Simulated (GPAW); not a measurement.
# Cost against accuracy in the optics of BaF2 (Frankdicksonite)

How far do the settings move the optical read-outs of BaF2 (Frankdicksonite)?

Calculated with GPAW 26.7.0; DFT, PBE, plane-wave PAW (GPAW data sets), scalar-relativistic, RPA, optical limit.

Report form: the programs' logs are mostly left out.

**1. The structure**

Symmetry: Fm-3m, No. 225, cubic system. The conventional cell has a = 6.200 Å, b = 6.200 Å, c = 6.200 Å, α = 90.00°, β = 90.00°, γ = 90.00°. Ba has 8 F at 2.68 Å nearest. Nearest to F lie 4 Ba at 2.68 Å. Farther neighbours and most contacts between anions are not listed.

As a file:

```cif
data_structure
_symmetry_space_group_name_H-M 'P 1'
_symmetry_Int_Tables_number 1
_cell_length_a 4.3841
_cell_length_b 4.3841
_cell_length_c 4.3841
_cell_angle_alpha 60.000
_cell_angle_beta 60.000
_cell_angle_gamma 60.000
_cell_volume 59.58
loop_
_atom_site_label
_atom_site_type_symbol
_atom_site_fract_x
_atom_site_fract_y
_atom_site_fract_z
_atom_site_occupancy
Ba1 Ba 0.00000 0.00000 0.00000 1
F2 F 0.75000 0.75000 0.75000 1
F3 F 0.25000 0.25000 0.25000 1
```

**2. Bands for the response**

The response needs many more empty bands than the density does.

This step: DFT, PBE, plane-wave PAW (GPAW data sets), scalar-relativistic, bands at fixed density (GPAW 26.7.0).

Input file nscf.py:

```python
from ase.dft.bandgap import bandgap
from gpaw import GPAW, FermiDirac

calc = GPAW('gs.gpw').fixed_density(kpts={'size': (9, 9, 9), 'gamma': True}, nbands=52, convergence={'bands': 46},
                                    occupations=FermiDirac(0.001), txt='nscf.txt')
print('gap (eV)', bandgap(calc, output=None)[0])
print('direct gap (eV)', bandgap(calc, direct=True, output=None)[0])
print('top band over the Fermi level (eV)', min(calc.get_eigenvalues(kpt=k)[45] for k in range(len(calc.get_ibz_k_points()))) - calc.get_fermi_level())
calc.write('full.gpw', mode='all')
```

Launch:

```console
$ OMP_NUM_THREADS=1 python nscf.py
```

It took 90 s on 1 thread of Arm Neoverse V1, shared host; peak memory 0.22 GiB.

Read-outs, printed or worked out from the files:

| Quantity | Value |
| --- | --- |
| gap on the k-mesh | 6.779 eV |
| direct gap on the mesh | 6.865 eV |

**3. Dielectric function, RPA**

Transitions between filled and empty bands, summed over the zone, give the optical response, so mesh, band count and broadening shape it.

The induced potential is part of this response.

This step: DFT, PBE, plane-wave PAW (GPAW data sets), scalar-relativistic, RPA, optical limit (GPAW 26.7.0).

Input file df.py:

```python
from gpaw.response.df import DielectricFunction

df = DielectricFunction('full.gpw', frequencies={'type': 'nonlinear', 'domega0': 0.03, 'omega2': 8},
                        ecut=70,
                        eta=0.12,
                        nbands=46,
                        txt='df.txt')
for direction in ['x']:
    df.get_dielectric_function(xc='RPA', direction=direction, filename=f'df_{direction}.csv')
```

Launch:

```console
$ OMP_NUM_THREADS=1 python df.py
```

Elapsed: 13 s, on 1 thread; peak memory 0.32 GiB.

This step gave:

```
electronic dielectric constant ε∞, mean over x, y and z (by symmetry where fewer were run) : 2.251
main peak of Im epsilon, first axis                                                        : 9.796 eV
```

The Im ε, E ∥ x has structure finer than the step of the table below, so its rows give means over 0.5 eV, whole bins alone (the curve runs from 0 to 14.0 eV). Peaks (eV: height): 9.82: 3.82, 11.87: 2.48.

Values under the direct gap are tails of Lorentzian lines. Im ε, E ∥ x against photon energy; means over each step:

```
photon energy (eV)  Im ε, E ∥ x
               0.5      0.00100
               1.0      0.00204
               1.5      0.00313
               2.0      0.00432
               2.5      0.00567
               3.0      0.00722
               3.5      0.00908
               4.0       0.0114
               4.5       0.0144
               5.0       0.0184
               5.5       0.0244
               6.0       0.0345
               6.5       0.0602
               7.0        0.222
               7.5        0.452
               8.0        0.788
               8.5         1.01
               9.0         1.60
               9.5         3.13
              10.0         3.35
              10.5         3.03
              11.0         2.05
              11.5         1.63
              12.0         2.19
              12.5         1.34
              13.0        0.599
              13.5        0.376
```

**4. ALDA kernel with scissors of 2 eV**

The adiabatic LDA kernel adds short-range exchange and correlation to the response; in crystals it binds no excitons.

This step: DFT, PBE, plane-wave PAW (GPAW data sets), scalar-relativistic, linear-response TDDFT with the ALDA kernel, optical limit (GPAW 26.7.0).

df.py, as its differences from that of step 3:

```diff
@@ -6,4 +6,5 @@
                         nbands=46,
+                        eshift=2,
                         txt='df.txt')
 for direction in ['x']:
-    df.get_dielectric_function(xc='RPA', direction=direction, filename=f'df_{direction}.csv')
+    df.get_dielectric_function(xc='ALDA', direction=direction, filename=f'df_{direction}.csv')
```

Launch:

```console
$ OMP_NUM_THREADS=1 python df.py
```

The job ended after 16 s (1 thread; peak memory 0.96 GiB).

Read-outs, printed or worked out from the files:

* electronic dielectric constant ε∞, mean over x, y and z (by symmetry where fewer were run): 2.141
* main peak of Im epsilon, first axis: 11.64 eV

The Im ε has structure finer than the step of the table below, so its rows give means over 0.25 eV, whole bins alone (the curve runs from 0 to 14.0 eV). Peaks (eV: height): base run 9.820: 3.82, 11.866: 2.48; ALDA kernel with scissors of 2 eV 11.633: 4.09, 13.862: 2.53.

The runs together. Im ε against photon energy; means over each step:

```
photon energy (eV)  base run  ALDA kernel with scissors of 2 eV
              0.25    5.0e-4                             3.2e-4
              0.50   0.00100                             6.4e-4
              0.75   0.00151                             9.6e-4
              1.00   0.00203                            0.00129
              1.25   0.00257                            0.00162
              1.50   0.00313                            0.00196
              1.75   0.00371                            0.00231
              2.00   0.00432                            0.00267
              2.25   0.00497                            0.00305
              2.50   0.00566                            0.00344
              2.75   0.00640                            0.00386
              3.00   0.00721                            0.00429
              3.25   0.00809                            0.00475
              3.50   0.00906                            0.00524
              3.75    0.0101                            0.00577
              4.00    0.0114                            0.00633
              4.25    0.0127                            0.00694
              4.50    0.0143                            0.00761
              4.75    0.0162                            0.00833
              5.00    0.0183                            0.00913
              5.25    0.0210                             0.0100
              5.50    0.0243                             0.0110
              5.75    0.0285                             0.0121
              6.00    0.0341                             0.0134
              6.25    0.0425                             0.0148
              6.50    0.0574                             0.0165
              6.75    0.0973                             0.0185
              7.00     0.203                             0.0209
              7.25     0.356                             0.0237
              7.50     0.415                             0.0274
              7.75     0.683                             0.0320
              8.00     0.747                             0.0384
              8.25     0.971                             0.0479
              8.50     0.955                             0.0650
              8.75      1.23                              0.112
              9.00      1.59                              0.238
              9.25      2.08                              0.414
              9.50      3.21                              0.492
              9.75      3.79                              0.813
             10.00      3.28                              0.886
             10.25      3.14                               1.12
             10.50      3.06                               1.10
             10.75      2.60                               1.44
             11.00      2.00                               1.81
             11.25      1.67                               2.42
             11.50      1.50                               3.63
             11.75      2.14                               3.93
             12.00      2.28                               3.20
             12.25      1.74                               3.04
             12.50      1.36                               2.92
             12.75     0.919                               2.44
             13.00     0.591                               1.88
             13.25     0.379                               1.54
             13.50     0.367                               1.53
             13.75     0.455                               2.23
```

ε∞ goes from 2.25 to 2.14 and the main peak goes from 9.80 to 11.6 eV, at about the same cost with the bands' step included (this step alone took 16 s, against 13 s). Kernel and scissors change together here, so their effects are mixed.

**5. Results**

| Quantity | Value |
| --- | --- |
| electronic dielectric constant ε∞, mean over x, y and z (by symmetry where fewer were run) (RPA) | 2.25 |
| main peak of Im epsilon, first axis | 9.80 eV |

ε∞ moves in “ALDA kernel with scissors of 2 eV” (-5 %). On the mesh the gap is 6.78 eV and the least direct gap 6.87 eV, so on this mesh the band edges lie at different points. In the base spectrum excitons and phonon-assisted transitions are missing; PBE gaps are as a rule too small, which pulls the onset down and ε∞ up. Spin-orbit coupling is left out although heavy atoms are present. The sum runs over mesh points, so small or evenly spaced maxima can still be ripples of the mesh. In this version of GPAW the matrix elements of the optical limit are incomplete, which can lower ε − 1 by up to a tenth where first-row anions or d states rule, and shift it by more in d metals.

[Machine, clock and banner lines and Python warnings are left out of the logs.]

[Logs are printed without paths, hosts, clocks, repeated set-up lines and the standing remarks that a program may print on its own settings, such as how far it seeks lower states.]

[Hosts, paths, dates, database ids (printed as entryN), source tags and the programs' standing remarks are cut or masked in the printed files.]
